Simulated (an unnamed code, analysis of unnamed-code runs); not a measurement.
# Ga_Al (−1) in a 72-atom cell of AlN (P6_3mc)

One charge state (−1) of a substitutional impurity in AlN (P6_3mc), run in a cell of 72 host atoms with 1 Al taken out and 1 Ga put in.

Main program and level: unnamed code; plane-wave PAW DFT, PBE; relaxation and single points of a defect supercell at fixed charge in a uniform background.

### 1. The structure

The cell holds 72 atoms: 35 Al, 36 N and 1 Ga. Its edges and angles: a = 9.389 Å, b = 9.389 Å, c = 10.035 Å, α = 90.0°, β = 90.0°, γ = 120.0°. It derives from AlN (space group P6_3mc). Nearest the centre at fractional (0.444, 0.556, 0.500): Ga34 at 0.00 Å, N11 at 1.90 Å, N43 at 1.90 Å, N35 at 1.90 Å, N40 at 1.91 Å, Al9 at 3.09 Å, Al13 at 3.09 Å, Al41 at 3.09 Å. The cell carries charge −1.

Structure file:

```xyz
72
Lattice="9.3893 0.0000 0.0000 -4.6946 8.1313 0.0000 0.0000 0.0000 10.0348" Properties=species:S:1:pos:R:3 pbc="T T T"
Al    1.5649    0.9035    2.5049
Al    0.0000    1.8070    5.0136
N     1.5649    0.9035    4.4192
N     0.0000    1.8070    1.9104
Al    1.5649    0.9035    7.5223
Al    0.0000    1.8070   10.0310
N     1.5649    0.9035    9.4366
N     0.0000    1.8070    6.9279
Al    0.0000    3.6139    2.5049
Al   -1.5649    4.5174    5.0136
N     0.0000    3.6139    4.4192
N    -1.5649    4.5174    1.9104
Al    0.0000    3.6139    7.5223
Al   -1.5649    4.5174   10.0310
N     0.0000    3.6139    9.4366
N    -1.5649    4.5174    6.9279
Al   -1.5649    6.3244    2.5049
Al   -3.1298    7.2279    5.0136
N    -1.5649    6.3244    4.4192
N    -3.1298    7.2279    1.9104
Al   -1.5649    6.3244    7.5223
Al   -3.1298    7.2279   10.0310
N    -1.5649    6.3244    9.4366
N    -3.1298    7.2279    6.9279
Al    4.6946    0.9035    2.5049
Al    3.1298    1.8070    5.0136
N     4.6946    0.9035    4.4192
N     3.1298    1.8070    1.9104
Al    4.6946    0.9035    7.5223
Al    3.1298    1.8070   10.0310
N     4.6946    0.9035    9.4366
N     3.1298    1.8070    6.9279
Al    3.1298    3.6139    2.5049
Ga    1.5649    4.5174    5.0136
N     3.1298    3.6139    4.4192
N     1.5649    4.5174    1.9104
Al    3.1298    3.6139    7.5223
Al    1.5649    4.5174   10.0310
N     3.1298    3.6139    9.4366
N     1.5649    4.5174    6.9279
Al    1.5649    6.3244    2.5049
Al    0.0000    7.2279    5.0136
N     1.5649    6.3244    4.4192
N     0.0000    7.2279    1.9104
Al    1.5649    6.3244    7.5223
Al    0.0000    7.2279   10.0310
N     1.5649    6.3244    9.4366
N     0.0000    7.2279    6.9279
Al    7.8244    0.9035    2.5049
Al    6.2595    1.8070    5.0136
N     7.8244    0.9035    4.4192
N     6.2595    1.8070    1.9104
Al    7.8244    0.9035    7.5223
Al    6.2595    1.8070   10.0310
N     7.8244    0.9035    9.4366
N     6.2595    1.8070    6.9279
Al    6.2595    3.6139    2.5049
Al    4.6946    4.5174    5.0136
N     6.2595    3.6139    4.4192
N     4.6946    4.5174    1.9104
Al    6.2595    3.6139    7.5223
Al    4.6946    4.5174   10.0310
N     6.2595    3.6139    9.4366
N     4.6946    4.5174    6.9279
Al    4.6946    6.3244    2.5049
Al    3.1298    7.2279    5.0136
N     4.6946    6.3244    4.4192
N     3.1298    7.2279    1.9104
Al    4.6946    6.3244    7.5223
Al    3.1298    7.2279   10.0310
N     4.6946    6.3244    9.4366
N     3.1298    7.2279    6.9279
```

Known beforehand: the electronic dielectric constant, (4.49, 4.49, 4.72), and the static one, (8.15, 8.15, 9.65), computed on the host (DFPT, PBEsol, on the r2SCAN cell), and a cell off the functional's own equilibrium shifts the ionic part.

The cell's shortest repeat is 9.4 Å.

The run is spin-polarised, with the moment locked to 1 μB.

### 2. Relaxation, PBE

Random displacements of about 0.05 Å break the site symmetry at the start, so that the relaxation can reach a distorted minimum if there is one. Forces are taken at the zone centre alone. The cell holds 1 electron more than the neutral one, with a uniform background that keeps it neutral on the whole. The electron count is odd, so at least one spin is unpaired; this run locks the moment at 1 μB.

Input file qm1_M1.relax_smeared/input.yaml:

```yaml
crystal:
  lattice:
    - [9.38927087, 9.0e-08, 0.0]
    - [-4.69463551, 8.13134706, 0.0]
    - [0.0, 0.0, 10.03480661]
  atoms:
    - { symbol: Al, position: [0.22222222, 0.11111111, 0.24961769] }
    - { symbol: Al, position: [0.11111111, 0.22222222, 0.49961769] }
    - { symbol: "N", position: [0.22222222, 0.11111111, 0.44038231] }
    - { symbol: "N", position: [0.11111111, 0.22222222, 0.19038231] }
    - { symbol: Al, position: [0.22222222, 0.11111111, 0.74961769] }
    - { symbol: Al, position: [0.11111111, 0.22222222, 0.99961769] }
    - { symbol: "N", position: [0.22222222, 0.11111111, 0.94038231] }
    - { symbol: "N", position: [0.11111111, 0.22222222, 0.69038231] }
    - { symbol: Al, position: [0.22222222, 0.44444444, 0.24961769] }
    - { symbol: Al, position: [0.11111111, 0.55555556, 0.49961769] }
    - { symbol: "N", position: [0.22222222, 0.44444444, 0.44038231] }
    - { symbol: "N", position: [0.11111111, 0.55555556, 0.19038231] }
    - { symbol: Al, position: [0.22222222, 0.44444444, 0.74961769] }
    - { symbol: Al, position: [0.11111111, 0.55555556, 0.99961769] }
    - { symbol: "N", position: [0.22222222, 0.44444444, 0.94038231] }
    - { symbol: "N", position: [0.11111111, 0.55555556, 0.69038231] }
    - { symbol: Al, position: [0.22222222, 0.77777778, 0.24961769] }
    - { symbol: Al, position: [0.11111111, 0.88888889, 0.49961769] }
    - { symbol: "N", position: [0.22222222, 0.77777778, 0.44038231] }
    - { symbol: "N", position: [0.11111111, 0.88888889, 0.19038231] }
    - { symbol: Al, position: [0.22222222, 0.77777778, 0.74961769] }
    - { symbol: Al, position: [0.11111111, 0.88888889, 0.99961769] }
    - { symbol: "N", position: [0.22222222, 0.77777778, 0.94038231] }
    - { symbol: "N", position: [0.11111111, 0.88888889, 0.69038231] }
    - { symbol: Al, position: [0.55555556, 0.11111111, 0.24961769] }
    - { symbol: Al, position: [0.44444444, 0.22222222, 0.49961769] }
    - { symbol: "N", position: [0.55555556, 0.11111111, 0.44038231] }
    - { symbol: "N", position: [0.44444444, 0.22222222, 0.19038231] }
    - { symbol: Al, position: [0.55555556, 0.11111111, 0.74961769] }
    - { symbol: Al, position: [0.44444444, 0.22222222, 0.99961769] }
    - { symbol: "N", position: [0.55555556, 0.11111111, 0.94038231] }
    - { symbol: "N", position: [0.44444444, 0.22222222, 0.69038231] }
    - { symbol: Al, position: [0.55555556, 0.44444444, 0.24961769] }
    - { symbol: Ga, position: [0.44444444, 0.55555556, 0.49961769] }
    - { symbol: "N", position: [0.55555556, 0.44444444, 0.44038231] }
    - { symbol: "N", position: [0.44444444, 0.55555556, 0.19038231] }
    - { symbol: Al, position: [0.55555556, 0.44444444, 0.74961769] }
    - { symbol: Al, position: [0.44444444, 0.55555556, 0.99961769] }
    - { symbol: "N", position: [0.55555556, 0.44444444, 0.94038231] }
    - { symbol: "N", position: [0.44444444, 0.55555556, 0.69038231] }
    - { symbol: Al, position: [0.55555556, 0.77777778, 0.24961769] }
    - { symbol: Al, position: [0.44444444, 0.88888889, 0.49961769] }
    - { symbol: "N", position: [0.55555556, 0.77777778, 0.44038231] }
    - { symbol: "N", position: [0.44444444, 0.88888889, 0.19038231] }
    - { symbol: Al, position: [0.55555556, 0.77777778, 0.74961769] }
    - { symbol: Al, position: [0.44444444, 0.88888889, 0.99961769] }
    - { symbol: "N", position: [0.55555556, 0.77777778, 0.94038231] }
    - { symbol: "N", position: [0.44444444, 0.88888889, 0.69038231] }
    - { symbol: Al, position: [0.88888889, 0.11111111, 0.24961769] }
    - { symbol: Al, position: [0.77777778, 0.22222222, 0.49961769] }
    - { symbol: "N", position: [0.88888889, 0.11111111, 0.44038231] }
    - { symbol: "N", position: [0.77777778, 0.22222222, 0.19038231] }
    - { symbol: Al, position: [0.88888889, 0.11111111, 0.74961769] }
    - { symbol: Al, position: [0.77777778, 0.22222222, 0.99961769] }
    - { symbol: "N", position: [0.88888889, 0.11111111, 0.94038231] }
    - { symbol: "N", position: [0.77777778, 0.22222222, 0.69038231] }
    - { symbol: Al, position: [0.88888889, 0.44444444, 0.24961769] }
    - { symbol: Al, position: [0.77777778, 0.55555556, 0.49961769] }
    - { symbol: "N", position: [0.88888889, 0.44444444, 0.44038231] }
    - { symbol: "N", position: [0.77777778, 0.55555556, 0.19038231] }
    - { symbol: Al, position: [0.88888889, 0.44444444, 0.74961769] }
    - { symbol: Al, position: [0.77777778, 0.55555556, 0.99961769] }
    - { symbol: "N", position: [0.88888889, 0.44444444, 0.94038231] }
    - { symbol: "N", position: [0.77777778, 0.55555556, 0.69038231] }
    - { symbol: Al, position: [0.88888889, 0.77777778, 0.24961769] }
    - { symbol: Al, position: [0.77777778, 0.88888889, 0.49961769] }
    - { symbol: "N", position: [0.88888889, 0.77777778, 0.44038231] }
    - { symbol: "N", position: [0.77777778, 0.88888889, 0.19038231] }
    - { symbol: Al, position: [0.88888889, 0.77777778, 0.74961769] }
    - { symbol: Al, position: [0.77777778, 0.88888889, 0.99961769] }
    - { symbol: "N", position: [0.88888889, 0.77777778, 0.94038231] }
    - { symbol: "N", position: [0.77777778, 0.88888889, 0.69038231] }
  host:
    repeats: [3, 3, 2]
    atoms:
      - { symbol: Al, position: [0.66666667, 0.33333333, 0.49923537] }
      - { symbol: Al, position: [0.33333333, 0.66666667, 0.99923537] }
      - { symbol: "N", position: [0.66666667, 0.33333333, 0.88076463] }
      - { symbol: "N", position: [0.33333333, 0.66666667, 0.38076463] }
total_charge: -1
basis:
  ecutwfc: 420
  xc_grid: 2
hamiltonian:
  xc: pbe
  pseudopotentials: { kind: paw, paw: { folder: soft_1 } }
kpoints:
  mp_grid: { grid: [1, 1, 1] }
magnetization:
  spin_polarized: true
  initial_magnetization: 1
  spin_locking: { lock_magnetization: hard }
scf:
  occupations: { method: fermi_dirac, width: 0.01 }
  max_iter: 80
output:
  forces: true
  charged_corrections:
    epsilon: [4.49, 4.49, 4.72]
    static_epsilon: [8.15, 8.15, 9.65]
    defect_position: [0.444444, 0.555556, 0.499618]
relax:
  f_tol: 0.01
  max_steps: 80
  random_displacement: { amplitude: 0.05, seed: 365 }
checkpoint:
  write: "../qm1_M1.relax_smeared.run"
  compress: false
  write_wavefunctions: true
  write_every: 100000
```

Launch:

```
$ dft run input.yaml --threads 4 --pin off --max-ram 7536MiB --backend cpu --events-out ev --progress --plain --runs-dir out
```

Numbers of over 12 decimals in the logs are rounded to 6 here.

Output:

```text
[... repeated set-up lines and file paths are left out, and long positions are rounded to six places ...]
Engine: dft, aarch64-unknown-linux-gnu
Pseudopotentials: kind: paw
Pseudopotential: Al, paw, valence charge 3, recommended cutoff 420 eV (normal), soft_1/Al.paw
Pseudopotential: N, paw, valence charge 5, recommended cutoff 420 eV (normal), soft_1/N.paw
Pseudopotential: Ga, paw, valence charge 13, recommended cutoff 420 eV (normal), soft_1/Ga.paw
Functional definition: PBE
  parameter kappa = 0.804
  parameter beta = 0.066725
  exchange = pbe_x(kappa = kappa, mu = beta*pi^2/3)
  correlation = pbe_c(beta = beta)
Crystal: 72 atoms, lattice volume = 766.132 Å³
Basis set: ecut = 420 eV, 14913 PW (Γ), exchange–correlation on 128×128×144 points (8 copies of the dense FFT grid, shifted against one another)
Bands: 222, of which v1, the nominal top of the filled ones, is band 150 counted from 1 (149 counted from 0)
Symmetry: 1 space group operations
k-points: 1
Non-local potential: Al, projectors of the file, l = 0: 2, l = 1: 2, l = 2: 1
Non-local potential: N, projectors of the file, l = 0: 2, l = 1: 2, l = 2: 1
Non-local potential: Ga, projectors of the file, l = 0: 2, l = 1: 2, l = 2: 3, l = 3: 1
PAW form: soft (Blöchl's): semilocal exchange-correlation on the pseudo side does not see the compensation charge
PAW one-centre angular grid: Al, 110 points (default); XC on 64 Gauss nodes
PAW one-centre angular grid: N, 110 points (default); XC on 64 Gauss nodes
PAW one-centre angular grid: Ga, 590 points (default); XC on 64 Gauss nodes
Initial density: superposition of atomic densities (chi_scale 0.1, normalization cell, long waves kept (reshape's long-wave potential 0.23 eV rms))
Starting moments: Σ|m| = 1 μB on 72 of 72 sites
Initial wavefunctions: pseudopotential atomic-orbital guess
Functional: x = pbe(κ = 0.804, μ = 0.219515), c = pbe(β = 0.066725)
SCF iter   1: F=—  HF=-36550.121274 eV  |F-HF|=—  |Δ(HF+E_count)|=         —  Δρ=6.72e-2 (↑6.69e-2 ↓6.72e-2)  dr2=1.68e2  dr2_m=3.81e-3  M=1.000 μB ∫|m|=1.005 μB  β_m=0.30  ethr=3.10e-3  ⟨swp⟩=6.0  Hψ=1949  notcnv=0  defer=4
preconditioner: auto → Resta (q_TF=auto, 2.332 Å⁻¹)  ε∞=3.6  [insulator: Δε(μ)=1.843 eV  Ē_g=14.315 eV  σ=0.010 eV  W_gap=1.00  n_scr=162 (ndim 8)  ℏωp=23.2 eV  f_vac=0.000  D(μ)=0.00/eV (n_scr^D=0)  ε∞_Penn≈3.6]
spin=Collinear: Resta preconditioning applied to the charge; magnetization (m = ρ↑ − ρ↓) channel mixes plain (no charge-response kernel on spin).
SCF iter   2: F=—  HF=-36511.578933 eV  |F-HF|=—  |Δ(HF+E_count)|=    3.85e1  Δρ=3.28e-2 (↑3.23e-2 ↓3.28e-2)  dr2=4.00e1  dr2_m=1.81e-3  M=1.000 μB ∫|m|=1.010 μB  β_m=0.43  ethr=3.10e-3  ⟨swp⟩=2.0  Hψ=822  notcnv=0  defer=134
SCF iter   3: F=—  HF=-36500.845662 eV  |F-HF|=—  |Δ(HF+E_count)|=    1.07e1  Δρ=1.39e-2 (↑1.36e-2 ↓1.39e-2)  dr2=3.35e0  dr2_m=5.02e-4  M=1.000 μB ∫|m|=1.040 μB  β_m=0.70  ethr=3.10e-3  ⟨swp⟩=3.0  Hψ=712  notcnv=0  defer=134
SCF iter   4: F=—  HF=-36500.483924 eV  |F-HF|=—  |Δ(HF+E_count)|=   3.62e-1  Δρ=1.52e-3 (↑1.46e-3 ↓1.52e-3)  dr2=4.65e-2  dr2_m=5.56e-5  M=1.000 μB ∫|m|=1.057 μB  β_m=0.79  ethr=1.12e-3  ⟨swp⟩=2.0  Hψ=422  notcnv=0  defer=134
SCF iter   5: F=—  HF=-36500.506871 eV  |F-HF|=—  |Δ(HF+E_count)|=   2.29e-2  Δρ=6.65e-4 (↑6.64e-4 ↓6.65e-4)  dr2=1.16e-2  dr2_m=1.29e-5  M=1.000 μB ∫|m|=1.060 μB  β_m=0.77  ethr=1.56e-5  ⟨swp⟩=4.0  Hψ=624  notcnv=0  defer=134
SCF iter   6: F=—  HF=-36500.507678 eV  |F-HF|=—  |Δ(HF+E_count)|=   8.07e-4  Δρ=2.41e-4 (↑2.41e-4 ↓2.36e-4)  dr2=1.55e-3  dr2_m=2.08e-6  M=1.000 μB ∫|m|=1.061 μB  β_m=0.76  ethr=3.87e-6  ⟨swp⟩=3.0  Hψ=621  notcnv=0  defer=134
SCF iter   7: F=—  HF=-36500.508730 eV  |F-HF|=—  |Δ(HF+E_count)|=   1.05e-3  Δρ=8.83e-5 (↑8.83e-5 ↓8.56e-5)  dr2=2.21e-4  dr2_m=2.74e-7  M=1.000 μB ∫|m|=1.061 μB  β_m=0.83  ethr=5.17e-7  ⟨swp⟩=2.0  Hψ=740  notcnv=0  defer=134
SCF iter   8: F=—  HF=-36500.508828 eV  |F-HF|=—  |Δ(HF+E_count)|=   9.80e-5  Δρ=3.94e-5 (↑3.91e-5 ↓3.94e-5)  dr2=3.95e-5  dr2_m=1.57e-8  M=1.000 μB ∫|m|=1.061 μB  β_m=0.71  ethr=7.38e-8  ⟨swp⟩=2.0  Hψ=609  notcnv=0  defer=134
SCF iter   9: F=-36500.508820 eV  HF=-36500.508820 eV  |F-HF|=2.54e-7  |Δ(HF+E_count)|=   7.82e-6  Δρ=5.83e-6 (↑5.55e-6 ↓5.83e-6)  dr2=9.39e-7  dr2_m=1.42e-9  M=1.000 μB ∫|m|=1.061 μB  ethr=8.36e-10  ⟨swp⟩=2.0  Hψ=1356  notcnv=0
SCF 1 converged in 9 iterations: F = -36500.508820 eV  dr2 = 9.39e-7
  greatest PAW one-centre occupation: 0.996 electrons in one spin orbital (limit 2), on the Ga atom at site 33 (counted from 0), in its partial waves of l = 2
relax step   1: F+E_penalty+E_count = -36500.50881998 eV  Δ(F+E_penalty+E_count) = +0.000e0 eV  max|allowed force component| = 2.335e0 eV/Å  Δτ_max = 0.0000 Å  (9 SCF iters, dr2 threshold 2.50e-6 eV, accepted)
[... the SCF cycles and remarks between the steps are left out from here to the last step ...]
relax step   2: F+E_penalty+E_count = -36501.95806205 eV  Δ(F+E_penalty+E_count) = -1.449e0 eV  max|allowed force component| = 1.262e0 eV/Å  Δτ_max = 0.0691 Å  (5 SCF iters, dr2 threshold 1.00e-4 eV, accepted)
relax step   3: F+E_penalty+E_count = -36502.57539998 eV  Δ(F+E_penalty+E_count) = -6.173e-1 eV  max|allowed force component| = 4.041e-2 eV/Å  Δτ_max = 0.0555 Å  (5 SCF iters, dr2 threshold 9.96e-5 eV, accepted)
relax step   4: F+E_penalty+E_count = -36502.57541962 eV  Δ(F+E_penalty+E_count) = -1.964e-5 eV  max|allowed force component| = 4.033e-2 eV/Å  Δτ_max = 0.0000 Å  (4 SCF iters, accepted)
relax step   5: F+E_penalty+E_count = -36502.57653096 eV  Δ(F+E_penalty+E_count) = -1.111e-3 eV  max|allowed force component| = 1.860e-3 eV/Å  Δτ_max = 0.0042 Å  (5 SCF iters, dr2 threshold 1.02e-7 eV, accepted)
iter 1 solved again at ethr=2.48e-11 eV; its pass at ethr=3.10e-3 eV (dr2=7.41e-8 eV) is discarded
SCF iter   1: F=—  HF=-36502.576531 eV  |F-HF|=—  |Δ(HF+E_count)|=         —  Δρ=1.61e-6 (↑1.61e-6 ↓1.61e-6)  dr2=7.43e-8  dr2_m=1.43e-10  M=1.000 μB ∫|m|=1.062 μB  β_m=0.30  ethr=2.48e-11  ⟨swp⟩=1.0  Hψ=1238  notcnv=0  defer=135
SCF iter   2: F=-36502.576531 eV  HF=-36502.576531 eV  |F-HF|=1.53e-9  |Δ(HF+E_count)|=   1.01e-8  Δρ=8.70e-7 (↑8.53e-7 ↓8.70e-7)  dr2=2.13e-8  dr2_m=9.19e-11  M=1.000 μB ∫|m|=1.062 μB  ethr=2.48e-11  ⟨swp⟩=3.0  Hψ=993  notcnv=0
SCF 6 converged in 2 iterations: F = -36502.576531 eV  dr2 = 2.13e-8
relax step   6: F+E_penalty+E_count = -36502.57653100 eV  Δ(F+E_penalty+E_count) = -3.504e-8 eV  max|allowed force component| = 1.855e-3 eV/Å  Δτ_max = 0.0000 Å  (2 SCF iters, accepted)
NSCF: frozen V_eff on 1 k-points
the band table was solved once a step of the walk had ended and its energy, with any forces and stress, was formed, with the checks that follow a solve (2256 applications of the Hamiltonian). They found nothing against the state; [...]
SCF converged after 2 iterations
Magnetization: 1.0000 μB (150.0000 up, 149.0000 down)
Absolute magnetization: 1.0571 μB (∫|ρ↑−ρ↓|, with the PAW one-centre terms)
Spin contamination: 0.0003 ħ² per cell (⟨S²⟩ above its minimum at these occupations)
Per-site moments (μB) at R_I (Å): [(0.00179553, 0.783401), (0.00188825, 0.779411), (0.00834044, 0.783896), [... 69 left out ...]
Free energy (F): -36502.576531 eV
Harris-Foulkes:  -36502.576531 eV  (|F-HF|=1.53e-9)
Internal energy: -36502.576531 eV  (E = F + TS)
E sigma→0 (E₀):  -36502.576531 eV
Fermi energy:    11.024180 (↑ 11.503918, ↓ 9.090309) eV
--- Per-component energies (eV) ---
  E_band       = 491.639171
  E_kinetic    = 5732.711280
  E_local      = -9726.813231  (includes V_loc(G=0)·N_el)
  E_nonlocal   = 1502.429186
  E_hartree    = 4072.846504
  E_xc         = -3595.481674
  E_vxc        = -3883.934997  (∫ρ·V_xc dr)
  E_paw        = -23048.546876  (= ΣΔE_a)
  E_vpaw       = -1278.474490  (= ΣTr[D̂ρ^β])
  E_aug_tail   = 0.030787  (compensation charges beyond the density's cutoff)
  E_ewald      = -11439.752506
  E_smearing   = -0.000000  (= −TS)
  E_closure    = 0.000000  (closes the sum)
  E_deformation_potential = -16.922848  (in the stress; not in F)
  Σ components = -36502.576531   (vs F -36502.576531, Δ=0.00e0)
--- Forces (eV/Å), atoms counted from 1 ---
  atom   1  Al    -0.00007634    -0.00023531    -0.00016134
  atom   2  Al     0.00002696    -0.00109808    -0.00125862
  [... 6 atoms left out ...]
  atom   9  Al    -0.00027521    -0.00000231    -0.00038666
  [... 1 atom left out ...]
  atom  11  N      0.00150480     0.00093919     0.00057575
  [... 1 atom left out ...]
  atom  13  Al    -0.00066284    -0.00043897    -0.00036719
  [... 19 atoms left out ...]
  atom  33  Al     0.00052623     0.00014905    -0.00042345
  atom  34  Ga     0.00027858     0.00001071    -0.00076568
  atom  35  N     -0.00156098     0.00109428     0.00064062
  [... 4 atoms left out ...]
  atom  40  N      0.00050590     0.00031258    -0.00059620
  atom  41  Al     0.00008162     0.00062367    -0.00023013
  [... 1 atom left out ...]
  atom  43  N      0.00011216    -0.00185527     0.00060650
  [... 1 atom left out ...]
  atom  45  Al    -0.00050443     0.00037507    -0.00011324
  [... 27 atoms left out ...]
  max |Σ_I F_I| component: 5.63e-5 eV/Å
--- Charged-cell corrections in eV (Makov–Payne, q = -1.000 e, ε = [8.150, 8.150, 9.650]) ---
  F (periodic)     = -36502.576531  (uncorrected; the corrections below are reported, never added to it)
  E_corr1          = +0.260789  (monopole, q²α_M/2ε̄L, of the cell on which ε is isotropic)
  F Makov-Payne    = -36502.315742  (F + E_corr1; no measured alignment; for a localised charge, not one spread in a band: unchecked)
  no potential alignment in this run, which stands beside a crystal: run the host's input off dft write-host-input, and read the two finished runs by dft place-levels (neither reads a slab, a wire or a sheet, whose cell leaves a vacuum)
--- Band table (eV) ---
  k-point 0 ↑: bands = ["-8.0269", "-7.1983", "-7.1526", "-6.9280", [... 214 left out ...] "17.2398", "17.4899", "17.8261", "18.0173"]
  k-point 0 ↓: bands = ["-8.0063", "-7.1788", "-7.1337", "-6.9099", [... 214 left out ...] "17.2866", "17.5667", "17.8730", "18.0511"]
--- Relaxed structure (6 steps of the walk, 6 accepted, 0 SCFs on fresh bases) ---
  F+E_penalty+E_count = -36502.57653100 eV   max|allowed force component| = 1.855e-3 eV/Å
  atoms:
    - { symbol: Al, position: [0.221616, 0.110880, 0.249401] }
    - { symbol: Al, position: [0.109813, 0.221479, 0.499361] }
    [... 6 atoms left out ...]
    - { symbol: Al, position: [0.221033, 0.443988, 0.248125] }
    [... 1 atom left out ...]
    - { symbol: N, position: [0.215555, 0.441250, 0.438328] }
    [... 1 atom left out ...]
    - { symbol: Al, position: [0.220573, 0.443764, 0.751196] }
    [... 19 atoms left out ...]
    - { symbol: Al, position: [0.555308, 0.443990, 0.248129] }
    - { symbol: Ga, position: [0.443884, 0.555419, 0.500943] }
    - { symbol: N, position: [0.558050, 0.441252, 0.438331] }
    [... 4 atoms left out ...]
    - { symbol: N, position: [0.443883, 0.555416, 0.698510] }
    - { symbol: Al, position: [0.555307, 0.778264, 0.248125] }
    [... 1 atom left out ...]
    - { symbol: N, position: [0.558049, 0.783750, 0.438329] }
    [... 1 atom left out ...]
    - { symbol: Al, position: [0.555547, 0.778732, 0.751196] }
    [... 27 atoms left out ...]
```

Wall time 39 s (4 threads of Arm Neoverse V1, shared host); peak memory 1.3 GiB; 2.5 min of CPU time.

(Part 1 of 2 ends here.)

[Logs are printed without paths, hosts, clocks, repeated set-up lines and the standing remarks that a program may print on its own settings, such as how far it seeks lower states.]

[Hosts, paths, dates, database ids (printed as entryN), source tags and the programs' standing remarks are cut or masked in the printed files.]

[A defect's name tells the site on which it was built; relaxed atoms can leave that site.]

[For some hosts the program warned that the k-mesh of the response run may be too coarse for force constants and the static dielectric constant; such warnings are not shown here.]
